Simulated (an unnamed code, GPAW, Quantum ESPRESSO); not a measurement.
# TiSe2: valence-band photoemission, part 7 of 9

What would valence photoemission of TiSe2 look like, and what sets its shape?

What experiments report for this system:
- Band energy, binding energy of Se 4p-derived band (peak C) at M point, relative to Fermi level: 2 eV (momentum-resolved photoelectron spectroscopy; single crystal grown by chemical vapor transport, cleaved before measurement; 300 K; rounded band position read from photoemission map; kz only approximately at M, based on an assumed inner potential). “Momentum-resolved resonant photoelectron spectroscopic study for 1T-TiSe2: Observation of negative q in the Fano resonance due to inter-atomic interaction in the valence band”, 2024, arxiv:2402.04664.

unnamed code, Quantum ESPRESSO 7.5 and GPAW 26.7.0; DFT, PBE, plane-wave PAW, default files, scalar-relativistic (the session's first sound run).

So far. Step 6 (Quantum ESPRESSO: self-consistent run): The run ends at a pressure of 1.48 GPa, with forces up to 0.068 eV/Å. Step 9 (Quantum ESPRESSO: bands): Of the bands kept, 4 cross the Fermi level on this path.

## 10. GPAW, plane waves

This step: DFT, PBE, PAW datasets of GPAW, plane waves, scalar-relativistic (GPAW 26.7.0).

GPAW, with its own PAW datasets and plane waves, is a further check on the main run's cell.

Input file run.py:

```python
import json
import numpy as np
from ase import Atoms
from ase.parallel import paropen
from gpaw import GPAW, PW, FermiDirac, Mixer, MixerDif, setup_paths

atoms = Atoms(['Se', 'Se', 'Ti'],
              cell=[[3.536, 0.0, 0.0], [-1.768, 3.062266, 0.0], [0.0, 0.0, 6.004]],
              scaled_positions=[[0.666667, 0.333333, 0.7448], [0.333333, 0.666667, 0.2552], [0.0, 0.0, 0.0]],
              pbc=(True, True, True))
params = dict(mode=PW(420),
              xc='PBE',
              kpts={'size': (12, 12, 6), 'gamma': True},
              occupations=FermiDirac(0.02),
              nbands=-10,
              maxiter=200,
              txt='gs.txt')
atoms.calc = calc = GPAW(**params)
atoms.get_potential_energy()
ef = calc.get_fermi_level()
nk, ns = len(calc.get_ibz_k_points()), calc.get_number_of_spins()
out = dict(free=atoms.get_potential_energy(force_consistent=True), ef=ef, nel=calc.get_number_of_electrons(), cell=atoms.cell[:], frac=atoms.get_scaled_positions(wrap=False),
           eig=[[calc.get_eigenvalues(k, s) for k in range(nk)] for s in range(ns)], forces=atoms.get_forces(apply_constraint=False))
dense = calc.fixed_density(kpts={'size': (12, 12, 8), 'gamma': True}, txt='dos.txt')
out['eig_dense'] = [[dense.get_eigenvalues(k, s) for k in range(len(dense.get_ibz_k_points()))] for s in range(ns)]
dos = dense.dos(shift_fermi_level=False)
e = ef + np.arange(-30, 12, 0.05)
out['e'], out['dos'] = e - ef, dos.raw_dos(e, width=0.1)
kpts = [[0.0, 0.0, 0.0], [0.05, 0.0, 0.0], [0.1, 0.0, 0.0], [0.15, 0.0, 0.0], ..., [0.333333, 0.333333, 0.0]]  # list cut here
bands = calc.fixed_density(kpts=kpts, symmetry='off', txt='bands.txt', convergence={'bands': -2})
out['band_e'] = [[bands.get_eigenvalues(k, s) for k in range(len(kpts))] for s in range(ns)]
with paropen('out.json', 'w') as f:
    json.dump(out, f, default=lambda a: a.tolist())
```

Run with:

```sh
> OMP_NUM_THREADS=1 mpirun -n 4 gpaw python run.py > run.log
```

Numbers of over 12 decimals in the logs are rounded to 6 here.

The log of the run:

```text
__  _  _
 | _ |_)|_||  |
 |__||  | ||/\| - 26.7.0

units:  Angstrom and eV
cores:  4
OpenMP: True

Versions:

Paths:

Git-hashes:

OMP_NUM_THREADS: 1

Environment variables:
  GPAW_CPUPY:          False
  GPAW_DEBUG:          False
  GPAW_MPI_BACKEND:    cgpaw
  GPAW_MPI_OPTIONS:    None
  GPAW_NO_C_EXTENSION: False
  GPAW_NO_GPU_MPI:     False
  GPAW_TRACE:          False
  GPAW_USE_GPUS:       False

Input parameters:
  mode=PW(ecut=420.0),
  kpts=MonkhorstPack(size=(12, 12, 6), gamma=True),
  maxiter=200,
  nbands=-10,
  occupations=Occupations(name='fermi-dirac', width=0.02, fixmagmom=False),
  xc=XC(name='PBE')

Diagonalizing LCAO Hamiltonian
Converting LCAO to pw mode

            Se

         Se

       Ti

Atoms  # Å, Bohr magnetons
|   | symbol |         x |        y |        z |    initial magnetic moments |
|---|--------|-----------|----------|----------|-----------------------------|
| 0 |     Se |  1.768002 | 1.020754 | 4.471779 | ( 0.0000,  0.0000,  0.0000) |
| 1 |     Se | -0.000002 | 2.041512 | 1.532221 | ( 0.0000,  0.0000,  0.0000) |
| 2 |     Ti |  0.000000 | 0.000000 | 0.000000 | ( 0.0000,  0.0000,  0.0000) |

Unit cell  # Å
| periodic |         x |        y |        z |  lengths |     angles |
|----------|-----------|----------|----------|----------|------------|
|      yes |  3.536000 | 0.000000 | 0.000000 | 3.536000 |  90.000000 |
|      yes | -1.768000 | 3.062266 | 0.000000 | 3.536000 |  90.000000 |
|      yes |  0.000000 | 0.000000 | 6.004000 | 6.004000 | 119.999999 |

Number of symmetries: 2
Symmetry operations  # r_c * U_cc + t_c -> r_c
|   | kind |            matrix            |
|---|------|------------------------------|
| 0 |  E   |  1, 0, 0,  0, 1, 0,  0, 0, 1 |
| 1 |  i   | -1, 0, 0,  0,-1, 0,  0, 0,-1 |

BZ-sampling:
  Number of BZ points: 864
  Number of IBZ points: 436

  Monkhorst-Pack size: [12, 12, 6]
  Monkhorst-Pack shift: [0.041667, 0.041667, 0.083333]

K-points  # in reciprocal-cell coordinates
|     |                                coordinates |     weight |
|-----|--------------------------------------------|------------|
|   0 | ( -0.00000000,  -0.00000000,   0.00000000) | 0.00115741 |
|   1 | ( -0.00000000,  -0.00000000,   0.16666667) | 0.00231481 |
|   2 | ( -0.00000000,  -0.00000000,   0.33333333) | 0.00231481 |
|   3 | ( -0.00000000,  -0.00000000,   0.50000000) | 0.00115741 |
|   4 | ( -0.00000000,   0.08333333,  -0.33333333) | 0.00231481 |
|   5 | ( -0.00000000,   0.08333333,  -0.16666667) | 0.00231481 |
|   6 | ( -0.00000000,   0.08333333,   0.00000000) | 0.00231481 |
|   7 | ( -0.00000000,   0.08333333,   0.16666667) | 0.00231481 |
|   8 | ( -0.00000000,   0.08333333,   0.33333333) | 0.00231481 |
|   9 | ( -0.00000000,   0.08333333,   0.50000000) | 0.00231481 |
| ... |                                            |            |
| 435 | (  0.50000000,   0.50000000,   0.50000000) | 0.00115741 |

Plane wave coefficients: 1290
Cutoff: 420.0 eV

Spin-components: 1 (collinear spins)
Bands:           22
Projectors:      16
Spin-degeneracy: 2
Datatype:        complex128

  Storage: CPU
  Wave functions: 197_518_464 bytes (49_379_616 per core)
  Projectors: 206_496_576 bytes (51_624_144 per core)

Parallelization:
  kpt:    4
  domain: 1
  band:   1

Density:
  Valence electrons: 24.0
  Components: 1
  Grid points: [18 18 30]
  Charge: 0.0  # |e|

Potential:
  Grid points: [18 18 30]

species:
  Se:
    name:    Selenium
    Z:       34.0
    valence: 6
    core:    28
    charge:  0.0  # [|e|]
    file:    Se.PBE.gz
    compensation charges:
      type: gauss
      rc: 0.27  # [Å]
      lmax: 2
    cutoffs:
      filter: 1.77  # [Å]
      core: 2.67  # [Å]
    projectors
    | kind |    occ | energy [eV] | rcut [Å] |
    |------|--------|-------------|----------|
    |   4s |  2.000 |     -17.277 |    0.847 |
    |   4p |  4.000 |      -6.512 |    1.005 |
    |    s |        |       9.935 |    0.847 |
    |    p |        |      20.699 |    1.005 |
    |    d |        |       0.000 |    0.847 |

    Using partial waves for Se as LCAO basis

  Ti:
    name:    Titanium
    Z:       22.0
    valence: 12
    core:    10
    charge:  0.0  # [|e|]
    file:    Ti.PBE.gz
    compensation charges:
      type: gauss
      rc: 0.38  # [Å]
      lmax: 2
    cutoffs:
      filter: 2.23  # [Å]
      core: 1.02  # [Å]
    projectors
    | kind |    occ | energy [eV] | rcut [Å] |
    |------|--------|-------------|----------|
    |   3s |  2.000 |     -62.623 |    1.270 |
    |   4s |  2.000 |      -4.466 |    1.270 |
    |   3p |  6.000 |     -38.862 |    1.058 |
    |   4p |  0.000 |      -1.466 |    1.058 |
    |   3d |  2.000 |      -4.258 |    1.058 |
    |    d |        |      22.953 |    1.058 |

    Using partial waves for Ti as LCAO basis

Reference energy: -155431.078543  # eV

eigensolver:
  PPCG
  Converge bands: occupied
  niter=2

density mixing:
  MSR1-Mixer
  Pratt-step length: 0.05
  Maximum mixing coefficient: 0.75
  Old densities: 10
  SVD Regularization: 0.005
  Good broyden scale: 1.0
  Trust region scale: 1.0
  Backstep threshold: 4.0
  History deletion threshold: 6.0
  Fourier metric: weight=20.0, sigma=0.015

occupation numbers:
  Fermi-Dirac:
    width: 0.0200  # eV

poisson solver:
  ecut: 3360.0  # eV

xc functional:
  name: PBE with 2 nearest neighbor stencil

convergence criteria:
- Maximum [total energy] change in last 3 cyles: 0.0005 eV / valence electron
- Maximum integral of absolute [dens]ity change: 0.0001 electrons / valence electron
- Maximum integral of absolute [eigenst]ate change: 4e-08 eV^2 / valence electron
maximum number of iterations: 200

SCF iterations
|iter     |      energy | eigst |  dens |
|---------|-------------|-------|-------|
|iter:   1|  -17.319198 | -0.14 |       |
|iter:   2|  -17.186532 | -2.45 | -1.13 |
|iter:   3|  -16.938192 | -2.00 | -1.20 |
|iter:   4|  -16.929878 | -2.71 | -1.50 |
|iter:   5|  -16.940792c| -3.24 | -1.84 |
|iter:   6|  -16.933725c| -3.87 | -2.05 |
|iter:   7|  -16.933727c| -5.33 | -3.00 |
|iter:   8|  -16.933731c| -6.22 | -3.47 |
|iter:   9|  -16.933731c| -7.66c| -4.24c|

Converged in 9 steps
Energy contributions relative to reference atoms: (reference = -155431.078543)

Energy contributions:
  Kinetic:          25.148438
  Coulomb:         -26.034467
  Zero:             -0.080255
  External:          0.000000
  Xc:              -15.967052
  Entropy:          -0.000792
  Spinorbit:         0.000000
  ----------------------------
  Free energy:     -16.934127
  Extrapolated:    -16.933731

dipole moment: (-5.640412, -9.769481, -19.154431)  # |e|*Ang

Fermi level: 6.347
Eigenvalues  # (at kpt = [-0.000, -0.000, 0.000])
| band index |      eig [eV] | occ [0-2] |
|------------|---------------|-----------|
|          0 |       -51.273 |     2.000 |
|          1 |       -27.508 |     2.000 |
|          2 |       -27.497 |     2.000 |
|          3 |       -27.497 |     2.000 |
|          4 |        -7.603 |     2.000 |
|          5 |        -6.171 |     2.000 |
|          6 |         0.996 |     2.000 |
|          7 |         4.026 |     2.000 |
|          8 |         4.026 |     2.000 |
|          9 |         6.524 |     0.000 |
|         10 |         6.798 |     0.000 |
|         11 |         6.798 |     0.000 |
|         12 |         6.813 |     0.000 |
|         13 |         6.813 |     0.000 |
|         14 |         6.993 |     0.000 |
|         15 |         9.662 |     0.000 |
|         16 |         9.662 |     0.000 |
|        ... |               |           |
|         21 |        17.283 |     0.000 |

No gap
No difference between direct/indirect transitions

Forces  # eV/Ang
|        x |        y |        z |
|----------|----------|----------|
| -0.00001 |  0.00000 | -0.09301 |  # Se   0
|  0.00001 | -0.00000 |  0.09301 |  # Se   1
|  0.00000 |  0.00000 |  0.00000 |  # Ti   2

  Forces:  0.248  #

Max RSS: 408.043  # MiB
```

This step gave:

```
free energy            : -16.93 eV
Fermi energy           : 6.347 eV
DOS at the Fermi level : 0.727 states/eV/cell
```

The electronic bands at the labelled points (eV, zero at the Fermi level; # counts the bands kept):

| point | #3 | #4 | #5 | #6 | #7 | #8 | #9 | #10 |
| --- | --- | --- | --- | --- | --- | --- | --- | --- |
| Γ | -2.32 | 0.18 | 0.45 | 0.45 | 0.47 | 0.47 | 0.65 | 3.31 |
| halfway | -2.80 | -2.21 | -0.99 | -0.76 | 0.32 | 1.36 | 1.40 | 3.15 |
| M | -2.76 | -2.71 | -2.29 | -1.39 | 0.09 | 1.34 | 1.73 | 3.20 |
| halfway | -2.82 | -2.81 | -2.54 | -2.21 | 0.84 | 1.41 | 1.66 | 2.82 |
| K | -3.96 | -2.58 | -2.58 | -2.39 | 1.10 | 1.62 | 1.62 | 2.58 |
| halfway | -3.17 | -2.36 | -1.83 | -0.85 | 0.58 | 1.49 | 1.53 | 2.56 |
| Γ | -2.32 | 0.18 | 0.45 | 0.45 | 0.47 | 0.47 | 0.65 | 3.31 |
| halfway | -2.29 | -1.18 | 0.35 | 0.35 | 0.45 | 0.45 | 1.10 | 3.48 |
| A | -2.26 | -2.26 | 0.25 | 0.25 | 0.44 | 0.44 | 1.22 | 3.64 |
| halfway | -2.49 | -2.24 | -1.40 | -0.95 | 0.34 | 1.46 | 1.76 | 2.59 |
| L | -2.71 | -2.50 | -1.21 | -1.00 | -0.16 | 1.34 | 1.70 | 3.10 |
| halfway | -2.84 | -2.79 | -2.05 | -1.60 | 0.52 | 1.40 | 1.55 | 2.88 |
| H | -3.81 | -3.13 | -2.08 | -2.08 | 1.10 | 1.26 | 1.26 | 3.40 |
| halfway | -2.53 | -2.12 | -1.87 | -1.38 | 0.77 | 1.12 | 1.84 | 2.74 |
| A | -2.26 | -2.26 | 0.25 | 0.25 | 0.44 | 0.44 | 1.22 | 3.64 |
| jump to L | -2.71 | -2.50 | -1.21 | -1.00 | -0.16 | 1.34 | 1.70 | 3.10 |
| halfway | -2.81 | -2.41 | -1.86 | -1.18 | 0.02 | 1.34 | 1.72 | 3.36 |
| M | -2.76 | -2.71 | -2.29 | -1.39 | 0.09 | 1.34 | 1.73 | 3.20 |
| jump to H | -3.81 | -3.13 | -2.08 | -2.08 | 1.10 | 1.26 | 1.26 | 3.40 |
| halfway | -4.11 | -2.70 | -2.31 | -2.31 | 1.10 | 1.41 | 1.41 | 2.98 |
| K | -3.96 | -2.58 | -2.58 | -2.39 | 1.10 | 1.62 | 1.62 | 2.58 |

The DOS has structure finer than the step of the table below, so its rows give means over 0.5 eV, whole bins alone (the curve runs from -15.1 to 7.9 eV). Peaks (eV: height): -12.30: 6.46, -4.20: 3.71, -2.30: 5.51, 0.60: 3.25, 1.40: 7.43, 3.00: 3.80, 7.80: 2.77.

Table of DOS by E, zero at the Fermi level; means over each step:

E (eV), DOS (states/eV/cell) and a bar:
```
    -14.5       0.00 
    -14.0       0.12 #
    -13.5       0.68 ####
    -13.0       1.32 #######
    -12.5       4.27 ######################
    -12.0       1.60 ########
    -11.5       0.00 
    -11.0       0.00 
    -10.5       0.00 
    -10.0       0.00 
     -9.5       0.00 
     -9.0       0.00 
     -8.5       0.00 
     -8.0       0.00 
     -7.5       0.00 
     -7.0       0.00 
     -6.5       0.00 
     -6.0       0.00 
     -5.5       0.06 
     -5.0       1.11 ######
     -4.5       2.72 ##############
     -4.0       2.56 #############
     -3.5       1.63 #########
     -3.0       2.52 #############
     -2.5       4.85 #########################
     -2.0       3.14 ################
     -1.5       2.66 ##############
     -1.0       1.62 ########
     -0.5       0.81 ####
      0.0       0.90 #####
      0.5       2.49 #############
      1.0       2.28 ############
      1.5       5.74 ##############################
      2.0       0.91 #####
      2.5       1.58 ########
      3.0       3.40 ##################
      3.5       2.73 ##############
      4.0       0.29 #
      4.5       0.00 
      5.0       0.05 
      5.5       0.30 ##
      6.0       0.91 #####
      6.5       1.51 ########
      7.0       2.13 ###########
      7.5       2.03 ###########
```

[end of part 7 of 9]

[Logs are printed without paths, hosts, clocks, repeated set-up lines and the standing remarks that a program may print on its own settings, such as how far it seeks lower states.]

[Hosts, paths, dates, database ids (printed as entryN), source tags and the programs' standing remarks are cut or masked in the printed files.]

[Maps of the electrostatic potential energy from the unnamed code leave out the sawtooth potential of an applied field or a dipole correction, so their vacuum need not be flat; work functions include it.]

[Peak lists hold at most the 14 tallest peaks of each spectrum; further lines can be left out.]
